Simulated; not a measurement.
# Electron–phonon scattering in Te2Pt (P-3m1), part 2 of 3

The plan: relax Te2Pt (P-3m1), check its phonons, and, if the lattice is stable, compute its Eliashberg function and ρ(T).

DFT PBE, scalar-relativistic, plane waves, PAW; PAW set soft_1.

So far. Step 3 (Relaxation): The largest force is now 2.1e-6 eV/Å and the largest stress component 0.0058 GPa. Step 4 (Relaxing tightly for phonons): The largest force is now 2.8e-4 eV/Å and the largest stress component 0.0036 GPa, small enough for phonons. The relaxed cell has a = 4.092, c = 5.354 Å (conventional setting).

### Step 5. Resistivity: q 3×3×2, k 6×6×4, scattering 12×12×8

Phonons, couplings and the Boltzmann equation in one run.

Input file input.yaml:

```yaml
crystal:
  lattice:
    - [4.0915268624, 0.0, 0.0]
    - [-2.0457634312, 3.5433662031, 0.0]
    - [0.0, 0.0, 5.3537295375]
  atoms:
    - { symbol: Te, position: [0.3333333333, 0.6666666667, 0.2542326741] }
    - { symbol: Te, position: [0.6666666667, 0.3333333333, 0.7457673259] }
    - { symbol: Pt, position: [0.0, 0.0, 0.0] }
kpoints:
  mp_grid: { grid: [6, 6, 4] }
hamiltonian:
  xc: pbe
  pseudopotentials: { kind: paw, paw: { folder: soft_1 } }
scf:
  occupations: { method: methfessel_paxton, width: 0.2 }
output:
  eigenvalues: true
phonons:
  method: dfpt
  qmesh: [3, 3, 2]
  temperatures: { t_max: 1000, t_step: 50 }
  qpath:
    path:
      - [[0.0, 0.0, 0.0], [0.5, 0.0, 0.0], [0.33333333, 0.33333333, 0.0], [0.0, 0.0, 0.0], [0.0, 0.0, 0.5], [0.5, 0.0, 0.5], [0.33333333, 0.33333333, 0.5], [0.0, 0.0, 0.5]]
      - [[0.5, 0.0, 0.5], [0.5, 0.0, 0.0]]
    npoints: 6
  electrical_resistivity:
    mesh: [12, 12, 8]
    temperatures: [20.0, 50.0, 80.0, 100.0, 150.0, 200.0, 273.0, 300.0, 400.0, 500.0, 600.0, 800.0]
  superconductivity: { mesh: [12, 12, 8] }
```

Launch:

```
$ dft run input.yaml --threads 16 --pin off --max-ram 92160MiB --backend cuda --events-out ev --progress --plain --runs-dir out --max-vram 78GiB
```

Numbers of over 12 decimals in the logs are rounded to 6 here.

The log of the run:

```text
Warning: phonons: the dynamical matrix that this run interpolates holds no multipole term above the dipole-dipole one, and a site of this crystal is no centre of inversion, so its interpolated transverse optical and acoustic branches and sound speeds can stay off near Gamma, and the density of states and the thermodynamics with them. What a run solves at a wave vector of phonons.qpoints, Gamma apart, where the deck admits one, is free of this, and under fd what a larger phonons.supercell samples
[...]
Crystal: 3 atoms, lattice volume = 77.617 Å³
Basis set: ecut = 420 eV, 1553 PW (Γ), exchange–correlation on 60×60×72 points (8 copies of the dense FFT grid, shifted against one another)
Bands: 30, of which v1, the nominal top of the filled ones, is band 25 counted from 1 (24 counted from 0)
Symmetry: 12 space group operations
k-points: 24 of 144
[...]
SCF iter   1: F=—  HF=-26486.956629 eV  |F-HF|=—  |Δ(HF+E_count)|=         —  Δρ=7.59e-2  dr2=6.05e0  ethr=3.10e-3  ⟨swp⟩=7.9  Hψ=3357  notcnv=0
[...]
SCF iter   2: F=—  HF=-26486.643625 eV  |F-HF|=—  |Δ(HF+E_count)|=   3.13e-1  S|Δr|=    0.00e0  Δρ=5.36e-2  dr2=3.08e0  ethr=3.10e-3  ⟨swp⟩=3.0  Hψ=1744  notcnv=0
[...]
SCF iter  10: F=-26485.985076 eV  HF=-26485.985076 eV  |F-HF|=1.46e-11  |Δ(HF+E_count)|=  5.31e-10  S|Δr|=    0.00e0  Δρ=1.26e-7  dr2=7.74e-12  ethr=1.00e-12  ⟨swp⟩=6.0  Hψ=4289  notcnv=0
SCF 1 converged in 10 iterations: F = -26485.985076 eV  dr2 = 7.74e-12
[...]
SCF iter   1: F=—  HF=-26485.984829 eV  |F-HF|=—  |Δ(HF+E_count)|=         —  Δρ=3.42e-6  dr2=4.46e-9  ethr=1.30e-7  ⟨swp⟩=3.4  Hψ=5244  notcnv=0
eigensolver tolerance schedule: the retry pair's looser diagonalisation over-reported the residual by 14576.80 of it (diagonalisation noise at 1.57 of the residual, at the tolerance the schedule requests for it); recorded, not acted on — ethr = c·dr2/N_el stays at c = 1.0e-1
[...]
SCF iter   2: F=—  HF=-26485.985076 eV  |F-HF|=—  |Δ(HF+E_count)|=   2.47e-4  S|Δr|=    0.00e0  Δρ=5.09e-6  dr2=1.26e-8  ethr=8.92e-12  ⟨swp⟩=4.2  Hψ=1967  notcnv=0
[...]
SCF iter   7: F=-26485.985076 eV  HF=-26485.985076 eV  |F-HF|=7.28e-12  |Δ(HF+E_count)|=  2.91e-11  S|Δr|=    0.00e0  Δρ=6.55e-8  dr2=1.65e-12  ethr=1.00e-12  ⟨swp⟩=3.8  Hψ=2793  notcnv=0
SCF 2 converged in 7 iterations: F = -26485.985076 eV  dr2 = 1.65e-12
[...]
SCF 3 converged in 10 iterations: F = -26485.985076 eV  dr2 = 7.74e-12
[...]
SCF converged after 10 iterations
[...]
Hall coefficient in a weak field at 50 K (a third of the trace): -6.722e-10 m³/C (as a tensor it moves by 22.2 % between the two finest meshes); by each state's relaxation time: -7.038e-10 m³/C; by a constant relaxation time: -7.099e-10 m³/C
  mean free path at 80 K (of a tensor a third of its trace): 47.7 nm by what each carries, 41.1 by the Fermi surface alone
[...]
the resistivity times a path that all electrons share, by the Fermi surface of the deck's mesh alone (a third of the trace): 1.933e-15 Ω·m²
  not converged in the mesh (λ; λ_tr; the resistivity at 20 K by 38.69 %; the resistivity at 50 K by 45.39 %; the resistivity at 80 K by 46.51 %; the resistivity at 100 K by 46.56 %; the resistivity at 150 K by 46.29 %; the resistivity at 200 K by 45.88 %; the resistivity at 273 K by 45.27 %; the resistivity at 300 K by 45.05 %; the resistivity at 400 K by 44.29 %; the resistivity at 500 K by 43.57 %; the resistivity [...]
  vibrations of 18 cells: unjudged by the run; compare a larger repeat
  the changes of the potential over all sites missed a rigid shift's by 0.00 % (the site terms' by 0.00 %)
  at the force constants' own smearing the fine mesh and the k-points of their solves give squared frequencies that differ by 24.7 % of the larger at the most, at (0, 0, -0.5)
--- Superconductivity: potentials and phonons of a 3×3×2 supercell ---
           mesh         λ    ħω_log (meV)  μ* declared at (meV)
        12×12×8    0.3487          10.975               12.943
          6×6×4    0.2598          10.665               12.886
  λ by the species' shares of the modes' patterns: Te 0.2433, Pt 0.1054
  with the Fermi level up to 20.5 meV (the hardest mode) off, states and modes as they are: density of states 0.5788 to 0.6664 /eV of one spin and cell, λ 0.3162 to 0.3687
  transition temperature on the deck's mesh (K), isotropic and anisotropic, restricted to the Fermi surface (FSR) and over the full bandwidth (FBW), and the last with the density of states resolved in a narrower window:
        μ*   McMillan   Allen–Dynes      iso. FSR      iso. FBW    aniso. FSR    aniso. FBW  narrow window
      0.08      0.401         0.406         0.363         0.364         0.404         0.405          0.405
      0.10      0.220         0.223         0.193         0.193         0.224         0.225          0.225
      0.12      0.105         0.106    none_found    none_found         0.111         0.111          0.111
      0.13      0.068         0.068    none_found    none_found    none_found    none_found     none_found
      0.14      0.041         0.041    none_found    none_found    none_found    none_found     none_found
      0.16      0.012         0.012    none_found    none_found    none_found    none_found     none_found
      0.20      0.000         0.000    none_found    none_found    none_found    none_found     none_found
  none_found: no transition down to 0.1 K
  isotope coefficients −∂ln Tc/∂ln M under μ* = 0.13, the force constants as they are, of the isotropic transitions restricted to the Fermi surface and over the full bandwidth: Te - and -, Pt - and -
  gaps at the Fermi level over the full bandwidth under μ* = 0.1, 0.056 K: 0.019 to 0.051 meV
  not converged in the mesh (λ): between neighbouring meshes, the two finest first, λ moves by 25.50 % and the anisotropic transition temperature over the full bandwidth at μ* = 0.13 by nothing (neither mesh has one); converged means that the two finest part by at most 2.00 % and 5.00 %
  vibrations of 18 cells: unjudged by the run; compare a larger repeat
[...]
```

Elapsed: 29 s, on 1 × NVIDIA GB200 with 16 threads of Arm Neoverse V2, shared host; peak memory 3.5 GiB.

Numbers from this step:

```yaml
zero_point_energy: 0.06480 eV/cell
share_of_imaginary_modes_in_the_plain_interpolation_between_solved_wavevectors: 0
highest_frequency_solved_or_plainly_interpolated: 165.1 cm⁻¹
debye_temperature_second_moment: 228 K
resistivity_at_300_k: 22.99 μΩ cm, mean of the axes
coupling_constant_lambda: 0.3487
density_of_states_at_the_fermi_level: 0.6323 states/eV a spin and cell
log_mean_phonon_energy_omega_log: 10.98 meV
transport_coupling_constant_lambda_tr: 0.3705, 0.3705, 0.3607 (xx, yy, zz)
drude_plasma_energy: 4.311, 4.311, 4.102 eV (xx, yy, zz)
resistivity_times_mean_free_path: 18.84, 18.84, 20.3 × 10⁻¹⁶ Ω m² (xx, yy, zz)
second_moment_phonon_energy_omega: 12.94 meV
```

Resistivity, by row:

```
T (K)  ρ_xx (μΩ cm)   ρ_yy    ρ_zz  ρ by Ziman's lowest order, mean  ρ by relaxation times, mean  within 2 % of the coarser mesh
   20         0.152  0.152  0.1574                           0.2299                       0.1619                              no
   50         1.911  1.911   2.012                            2.247                        1.924                              no
   80         4.586  4.586   4.923                            5.003                        4.593                              no
  100         6.378  6.378   6.887                             6.84                        6.384                              no
  150         10.62  10.62   11.54                            11.27                        10.63                              no
  200         14.64  14.64   15.93                            15.55                        14.66                              no
  273         20.26  20.26   22.12                            21.65                        20.31                              no
  300         22.29  22.29   24.37                            23.89                        22.35                              no
  400         29.64  29.64   32.59                            32.12                        29.79                              no
  500         36.73  36.73   40.67                            40.29                        37.02                              no
  600         43.54  43.54   48.61                             48.4                        44.04                              no
  800          56.3   56.3   64.06                            64.31                         57.4                              no
```

By its own test the run is not converged in the mesh. λ = 0.349 and 23.0 μΩ cm at 300 K. The run's own test puts 45 % between its two finest meshes on the component of the resistivity at 300 K that moves most, so it is not converged. By the run's own test λ moves by 26 % between its two finest scattering meshes.

### Step 6. Electron–phonon run: q 3×3×2, k 9×9×6, scattering 12×12×8

The next rung changes the k mesh of the density and its response.

input.yaml: that of step 5 with these lines changed.

```diff
@@ -10,3 +10,3 @@
 kpoints:
-  mp_grid: { grid: [6, 6, 4] }
+  mp_grid: { grid: [9, 9, 6] }
 hamiltonian:
```

The mesh is denser.

The log of the run:

```text
[...]
Crystal: 3 atoms, lattice volume = 77.617 Å³
Basis set: ecut = 420 eV, 1553 PW (Γ), exchange–correlation on 60×60×72 points (8 copies of the dense FFT grid, shifted against one another)
Bands: 30, of which v1, the nominal top of the filled ones, is band 25 counted from 1 (24 counted from 0)
Symmetry: 12 space group operations
k-points: 62 of 486
[...]
0.13      0.055         0.056    none_found    none_found    none_found    none_found     none_found
      0.14      0.032         0.033    none_found    none_found    none_found    none_found     none_found
      0.16      0.009         0.009    none_found    none_found    none_found    none_found     none_found
      0.20      0.000         0.000    none_found    none_found    none_found    none_found     none_found
  none_found: no transition down to 0.1 K
[...]
vibrations of 18 cells: unjudged by the run; compare a larger repeat
[...]
[key lines of the parts left out:]
SCF converged after 11 iterations
```

It took 28 s on 1 × NVIDIA GB200 with 16 threads; peak memory 3.5 GiB.

This step gave:

| Item | Value |
| --- | --- |
| zero-point energy | 0.06423 eV/cell |
| highest frequency, solved or plainly interpolated | 166.7 cm⁻¹ |
| Debye temperature (second moment) | 226 K |
| resistivity at 300 K | 22.73 μΩ cm, mean of the axes |
| coupling constant λ | 0.3421 |
| density of states at the Fermi level | 0.6303 states/eV a spin and cell |
| log mean phonon energy ħω_log | 11.02 meV |
| transport coupling constant λ_tr | 0.3648, 0.3648, 0.3546 (xx, yy, zz) |
| Drude plasma energy | 4.3, 4.3, 4.091 eV (xx, yy, zz) |
| resistivity times mean free path | 18.92, 18.92, 20.39 × 10⁻¹⁶ Ω m² (xx, yy, zz) |
| second-moment phonon energy ħω₂ | 13.00 meV |

By its own test the run is not converged in the mesh. λ = 0.342 and 22.7 μΩ cm at 300 K, against 0.349 and 23.0 in the run with q 3×3×2, k 6×6×4, scattering 12×12×8 (-1.9 % and -1.1 %). The run's own test puts 45 % between its two finest meshes on the component of the resistivity at 300 K that moves most, more than that change; on the next coarser mesh the mean ρ changes by -0.6 % between the two runs, against -1.1 % on the finest. By the run's own test λ moves by 25 % between its two finest scattering meshes.

### Step 7. Resistivity: q 3×3×3, k 9×9×6, scattering 18×18×12

The next rung changes the q mesh, which sets the reach of the force constants and couplings; the scattering mesh, which samples the Fermi surface.

input.yaml: that of step 6 with these lines changed.

```diff
@@ -20,3 +20,3 @@
   method: dfpt
-  qmesh: [3, 3, 2]
+  qmesh: [3, 3, 3]
   temperatures: { t_max: 1000, t_step: 50 }
@@ -28,4 +28,4 @@
   electrical_resistivity:
-    mesh: [12, 12, 8]
+    mesh: [18, 18, 12]
     temperatures: [20.0, 50.0, 80.0, 100.0, 150.0, 200.0, 273.0, 300.0, 400.0, 500.0, 600.0, 800.0]
-  superconductivity: { mesh: [12, 12, 8] }
+  superconductivity: { mesh: [18, 18, 12] }
```

The log of the run:

```text
[...]
Crystal: 3 atoms, lattice volume = 77.617 Å³
Basis set: ecut = 420 eV, 1553 PW (Γ), exchange–correlation on 60×60×72 points (8 copies of the dense FFT grid, shifted against one another)
Bands: 30, of which v1, the nominal top of the filled ones, is band 25 counted from 1 (24 counted from 0)
Symmetry: 12 space group operations
k-points: 62 of 486
[...]
0.13      0.090         0.091    none_found    none_found    none_found    none_found     none_found
      0.14      0.057         0.057    none_found    none_found    none_found    none_found     none_found
      0.16      0.018         0.018    none_found    none_found    none_found    none_found     none_found
      0.20      0.000         0.000    none_found    none_found    none_found    none_found     none_found
  none_found: no transition down to 0.1 K
[...]
vibrations of 27 cells: unjudged by the run; compare a larger repeat
[...]
[key lines of the parts left out:]
SCF converged after 11 iterations
```

It took 58 s on 1 × NVIDIA GB200 with 16 threads; peak memory 3.8 GiB; 7.5 min of CPU time.

Numbers from this step:

```yaml
zero_point_energy: 0.06431 eV/cell
highest_frequency_solved_or_plainly_interpolated: 166.8 cm⁻¹
resistivity_at_300_k: 24.29 μΩ cm, mean of the axes
coupling_constant_lambda: 0.3585
density_of_states_at_the_fermi_level: 0.6611 states/eV a spin and cell
transport_coupling_constant_lambda_tr: 0.3816, 0.3816, 0.3688 (xx, yy, zz)
drude_plasma_energy: 4.283, 4.283, 4.075 eV (xx, yy, zz)
resistivity_times_mean_free_path: 18.6, 18.6, 19.23 × 10⁻¹⁶ Ω m² (xx, yy, zz)
second_moment_phonon_energy_omega: 13.01 meV
```

By its own test the run is not converged in the mesh. λ = 0.358 and 24.3 μΩ cm at 300 K, against 0.342 and 22.7 in the run with q 3×3×2, k 9×9×6, scattering 12×12×8 (+4.8 % and +6.9 %). The run's own test puts 16 % between its two finest meshes on the component of the resistivity at 300 K that moves most, more than that change. By the run's own test λ moves by 13 % between its two finest scattering meshes.

### Step 8. Coupling and resistivity: q 3×3×3, k 15×15×9, scattering 24×24×16

The next rung changes the k mesh of the density and its response; the scattering mesh, which samples the Fermi surface.

input.yaml: that of step 7 with these lines changed.

```diff
@@ -10,3 +10,3 @@
 kpoints:
-  mp_grid: { grid: [9, 9, 6] }
+  mp_grid: { grid: [15, 15, 9] }
 hamiltonian:
@@ -28,4 +28,4 @@
   electrical_resistivity:
-    mesh: [18, 18, 12]
+    mesh: [24, 24, 16]
     temperatures: [20.0, 50.0, 80.0, 100.0, 150.0, 200.0, 273.0, 300.0, 400.0, 500.0, 600.0, 800.0]
-  superconductivity: { mesh: [18, 18, 12] }
+  superconductivity: { mesh: [24, 24, 16] }
```

The log of the run:

```text
[...]
Crystal: 3 atoms, lattice volume = 77.617 Å³
Basis set: ecut = 420 eV, 1553 PW (Γ), exchange–correlation on 60×60×72 points (8 copies of the dense FFT grid, shifted against one another)
Bands: 30, of which v1, the nominal top of the filled ones, is band 25 counted from 1 (24 counted from 0)
Symmetry: 12 space group operations
k-points: 211 of 2025
[...]
0.20      0.001         0.001    none_found    none_found    none_found    none_found     none_found
  none_found: no transition down to 0.1 K
[...]
not converged in the mesh (λ, the transition temperature): between neighbouring meshes, the two finest first, λ moves by 6.12 % and 24.53 % and the anisotropic transition temperature over the full bandwidth at μ* = 0.13 by (not known) and nothing (neither mesh has one); converged means that the two finest part by at most 2.00 % and 5.00 %
  vibrations of 27 cells: unjudged by the run; compare a larger repeat
[...]
[key lines of the parts left out:]
SCF converged after 11 iterations
```

Run time: 96 s. Hardware: 1 × NVIDIA GB200 with 16 threads; peak memory 5.5 GiB; 16 min of CPU time.

Numbers from this step:

- zero-point energy: 0.06420 eV/cell
- highest frequency, solved or plainly interpolated: 166.3 cm⁻¹
- resistivity at 300 K: 24.88 μΩ cm, mean of the axes
- coupling constant λ: 0.3642
- density of states at the Fermi level: 0.6692 states/eV a spin and cell
- log mean phonon energy ħω_log: 10.92 meV
- transport coupling constant λ_tr: 0.3876, 0.3876, 0.3722 (xx, yy, zz)
- Drude plasma energy: 4.271, 4.271, 4.018 eV (xx, yy, zz)
- resistivity times mean free path: 18.4, 18.4, 19.41 × 10⁻¹⁶ Ω m² (xx, yy, zz)
- second-moment phonon energy ħω₂: 12.98 meV

Solved on the 3×3×3 mesh alone; all other wavevectors are interpolated. Phonon branches along the path, in cm⁻¹:

```
    point  branch 1  branch 2  branch 3  branch 4  branch 5  branch 6  branch 7  branch 8  branch 9
        Γ         0         0         0       101       101       144       156       162       162
  halfway        40        49        80       114       123       142       151       157       162
        M        76        78        97       106       112       143       144       156       162
  halfway        74        85        94       103       108       142       145       153       158
        K        75        92        92        98        98       143       149       150       150
  halfway        42        59        86       115       124       140       150       157       160
        Γ         0         0         0       101       101       144       156       162       162
  halfway        19        19        29       111       111       143       157       164       164
        A        34        34        39       116       116       143       158       166       166
  halfway        37        47        67       109       122       140       151       160       161
        L        67        69        95        99       119       145       145       157       160
  halfway        71        88       104       106       118       144       147       153       158
        H        77       109       109       115       115       140       150       152       152
  halfway        42        59        71       114       120       140       150       158       160
        A        34        34        39       116       116       143       158       166       166
jump to L        67        69        95        99       119       145       145       157       160
  halfway        71        72        97       104       115       144       148       154       160
        M        76        78        97       106       112       143       144       156       162
```

The phonon branches as a text plot (rows in cm⁻¹):

```
    163 |**********       **************** ***        ***********
    156 |************  *****************  ******** ***** ********
    149 |   *****   ********            ***** ***********   ****
    142 |********************************************************
    135 |
    128 |
    121 |   ***           ***          *********** *  ***   *
    114 |  *******      *****      *****          ********** ****
    107 | **   ******  *     **  **     **     ****            **
    100 |*     *** *****       **         ***** *  *        *** *
     94 |     *   ********                 ***              *  *
     87 |          **  *  **                   *    **
     80 |   **   **                       *   *  ** **          *
     73 |      ** ***** **                   * **  *  **    *****
     66 |      **      *    *           ** ****             **
     59 |  *  *           **              ***       ****
     52 |   ***         **             *  *             *
     45 |                 **            **            ***
     38 |   **              ***    *******               ***
     31 | **                      * ** *                ****
     24 |  *                ***  * *
     17 | *                       *
     10 | *                  ** **
      3 |*                     **
         Γ       M    K        Γ     A       L    H       A|L   M
```

By its own test the run is not converged in the mesh. λ = 0.364 and 24.9 μΩ cm at 300 K, against 0.358 and 24.3 in the run with q 3×3×3, k 9×9×6, scattering 18×18×12 (+1.6 % and +2.4 %). The run's own test puts 9 % between its two finest meshes on the component of the resistivity at 300 K that moves most, more than that change.

[end of part 2 of 3]

[Logs are printed without paths, hosts, clocks, repeated set-up lines and the standing remarks that a program may print on its own settings, such as how far it seeks lower states.]

[Hosts, paths, dates, database ids (printed as entryN), source tags and the programs' standing remarks are cut or masked in the printed files.]
